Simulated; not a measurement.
# Starting-point dependence of the GW gap of ZrO2 (P2_1/c)

Aim: G0W0 for ZrO2 (P2_1/c) on several starting functionals, at one mesh, band count and screening cutoff.

Program: an electronic-structure code. Level of theory: G0W0 on several functionals, plane waves, PAW. Results are calculated unless marked as measured.

Most raw output is cut from this account.

In doubt: masses and optical values from hybrid runs of this build are listed as unsure (steps 3, 4), which bears on the screening that GW takes from such a start.

### 1. Starting point

The structure is monoclinic, space group P2_1/c (No. 14). Conventional cell: a = 5.149 Å, b = 5.202 Å, c = 5.323 Å, α = 90.00°, β = 99.16°, γ = 90.00°. Zr has 7 O at 2.05 to 2.27 Å nearest. Nearest to O lie 4 Zr at 2.15 to 2.27 Å. Nearest to O lie 3 Zr at 2.05 to 2.16 Å. Farther neighbours and most contacts between anions are not listed.

The cell and positions come from the Crystallography Open Database and are kept as given unless a step says otherwise.

### 2. G0W0 on LDA

Now the one-shot GW correction: screening in the RPA, then the self-energy of the levels asked for. This step takes hard PAW files.

This step: G0W0 on LDA, plane waves, PAW.

File input.yaml:

```yaml
crystal:
  lattice:
    - [5.1487, 0.0, 0.0]
    - [0.0, 5.2023, 0.0]
    - [-0.8477618041, 0.0, 5.2551587544]
  atoms:
    - { symbol: Zr, position: [0.2762, 0.0397, 0.209] }
    - { symbol: Zr, position: [0.7238, 0.5397, 0.291] }
    - { symbol: Zr, position: [0.7238, 0.9603, 0.791] }
    - { symbol: Zr, position: [0.2762, 0.4603, 0.709] }
    - { symbol: O, position: [0.449, 0.7559, 0.4792] }
    - { symbol: O, position: [0.551, 0.2559, 0.0208] }
    - { symbol: O, position: [0.551, 0.2441, 0.5208] }
    - { symbol: O, position: [0.449, 0.7441, 0.9792] }
    - { symbol: O, position: [0.0694, 0.3315, 0.3463] }
    - { symbol: O, position: [0.9306, 0.8315, 0.1537] }
    - { symbol: O, position: [0.9306, 0.6685, 0.6537] }
    - { symbol: O, position: [0.0694, 0.1685, 0.8463] }
kpoints:
  mp_grid: { grid: [4, 4, 4] }
hamiltonian:
  xc: lda
  pseudopotentials: { kind: paw, source: dft }
scf:
  occupations: { method: fixed }
gw:
  n_empty_bands: 972
  ecut_chi: 210.0
  qp_bands: [v4, c4]
  qp_kpoints: band_edges
  screening: { model: contour_deformation }
```

Started as:

```console
dft run input.yaml --threads 32 --pin off --max-ram 129024MiB --backend cuda --events-out ev --progress --plain --runs-dir out --devices 1 --max-vram 157GiB  # rebuilt from the run's record
```

Wall time 100 s (1 × NVIDIA GB200 with 32 threads of Arm Neoverse V2, shared host); peak memory 9.9 GiB.

This step gave:

* bands summed: 1020
* RPA ε∞ on this mesh (eigenvalues): 4.845, 5.288, 5.304
* plane waves in the screening matrix: 973
* q-points in the mesh: 64
* G0W0 gap on the mesh: 5.285 eV
* k of the valence top: 0, 0, 0
* k of the conduction bottom: -0.5, 0, 0
* starting gap on the mesh: 3.555 eV
* Z at the valence top: 0.7423
* Z at the conduction bottom: 0.8016
* least direct G0W0 gap on the computed points: 5.359 eV

The gap on the mesh goes from 3.56 eV to 5.28 eV, a correction of +1.73 eV. Between the two edge states, bare exchange in place of the xc potential would open the gap by 11.11 eV, and correlation takes back 9.38 eV.

### 3. G0W0 on HSE06

The same correction from a different start measures what one shot leaves open.

This step: G0W0 on HSE06, plane waves, PAW.

Edit input.yaml of step 2 so:

```diff
@@ -21,3 +21,3 @@
 hamiltonian:
-  xc: lda
+  xc: hse06
   pseudopotentials: { kind: paw, source: dft }
```

Elapsed: 6.4 min, on 1 × NVIDIA GB200 with 32 threads; peak memory 11 GiB.

Numbers from this step:

```yaml
bands_summed: 1020
rpa_eps_infinity_on_this_mesh_eigenvalues: 3.799, 4.058, 4.088
plane_waves_in_the_screening_matrix: 973
q_points_in_the_mesh: 64
g0w0_gap_on_the_mesh: 5.808 eV
k_of_the_valence_top: 0, 0, 0
k_of_the_conduction_bottom: -0.5, 0, 0
starting_gap_on_the_mesh: 5.219 eV
z_at_the_valence_top: 0.7804
z_at_the_conduction_bottom: 0.8318
least_direct_g0w0_gap_on_the_computed_points: 5.887 eV
```

Against the run with 4×4×4 mesh, 972 empty bands, screening to 210 eV, hard PAW files on LDA, the gap moves by +0.52 eV, while the start moved by +1.66 eV.

### 4. G0W0 on PBE0

This step: G0W0 on PBE0, plane waves, PAW.

Edit input.yaml of step 3 so:

```diff
@@ -21,3 +21,3 @@
 hamiltonian:
-  xc: hse06
+  xc: pbe0
   pseudopotentials: { kind: paw, source: dft }
```

Elapsed: 6.4 min, on 1 × NVIDIA GB200 with 32 threads; peak memory 11 GiB; 17 min of CPU time.

This step gave:

```
bands summed                                 : 1020
RPA ε∞ on this mesh (eigenvalues)            : 3.611, 3.841, 3.872
plane waves in the screening matrix          : 973
G0W0 gap on the mesh                         : 6.037 eV
k of the valence top                         : 0, 0, 0
k of the conduction bottom                   : -0.5, 0, 0
starting gap on the mesh                     : 5.982 eV
least direct G0W0 gap on the computed points : 6.117 eV
```

Against the run with 4×4×4 mesh, 972 empty bands, screening to 210 eV, hard PAW files on HSE06, the gap moves by +0.23 eV, while the start moved by +0.76 eV.

### 5. Side by side

All on the 4×4×4 mesh with 972 empty bands and screening to 210 eV. Times are wall times on 1 × NVIDIA GB200 with 32 threads of Arm Neoverse V2, shared host, good to a factor of about two.

| start | starting gap (eV) | shift (eV) | G0W0 gap (eV) | RPA ε∞ (harmonic mean) | Z (valence, conduction) | time |
| --- | --- | --- | --- | --- | --- | --- |
| LDA | 3.56 | +1.73 | 5.28 | 5.14 | 0.74, 0.80 | 100 s |
| HSE06 | 5.22 | +0.59 | 5.81 | 3.98 | 0.78, 0.83 | 6.4 min |
| PBE0 | 5.98 | +0.05 | 6.04 | 3.77 | 0.79, 0.84 | 6.4 min |

The parts of the quasiparticle energy at the two band edges (eV; QP = start + Σx + Σc − Vxc):

| run | edge | start | Σx | Σc | Vxc | Z | QP |
| --- | --- | --- | --- | --- | --- | --- | --- |
| LDA | valence top | 10.07 | -25.64 | 4.26 | -20.72 | 0.74 | 9.40 |
| LDA | conduction bottom | 13.62 | -10.99 | -5.12 | -17.18 | 0.80 | 14.69 |
| HSE06 | valence top | 9.41 | -25.81 | 3.93 | -21.73 | 0.78 | 9.26 |
| HSE06 | conduction bottom | 14.63 | -10.47 | -4.80 | -15.71 | 0.83 | 15.07 |
| PBE0 | valence top | 9.02 | -25.81 | 3.79 | -22.14 | 0.79 | 9.13 |
| PBE0 | conduction bottom | 15.01 | -10.45 | -4.69 | -15.30 | 0.84 | 15.17 |

For a hybrid start, Vxc holds its share of exact exchange.

### 6. Results

```yaml
g0w0_lda: 5.28 eV (start 3.56 eV)
g0w0_hse06: 5.81 eV (start 5.22 eV)
g0w0_pbe0: 6.04 eV (start 5.98 eV)
known_limits: not at the basis limit; no spin-orbit coupling
```

The starting gaps span 2.43 eV and the G0W0 gaps 0.75 eV. Between LDA and PBE0, 0.75 eV of the 2.43 eV survives, 31 %. PBE0 screens less than LDA (ε∞ 3.77 against 5.14). Of the 0.75 eV by which its G0W0 gap is higher, the correlation part gives +0.90 eV, and exchange with the one-particle terms, which follow the orbitals, −0.15 eV. The smallest correction, +0.05 eV, is on PBE0, the start nearest to reproducing itself. Bands and cutoff are finite, so the gap is not at the basis limit. The miss can reach some tenths of an eV and take either sign; the mesh is an error of its own. The many-body steps are scalar-relativistic: spin-orbit coupling is not in them.

[Paths, hosts, dates, memory and timing lines, banners, echoed tables and standing remarks are left out of the program output.]

[Logs are printed without paths, hosts, clocks, repeated set-up lines and the standing remarks that a program may print on its own settings, such as how far it seeks lower states.]

[Runs of the session that timed out or met a known fault of the program may be left out.]

[Cells called generated may have been cut or substituted from an entry of the Crystallography Open Database or the Materials Project.]

[Hosts, paths, dates, database ids (printed as entryN), source tags and the programs' standing remarks are cut or masked in the printed files.]
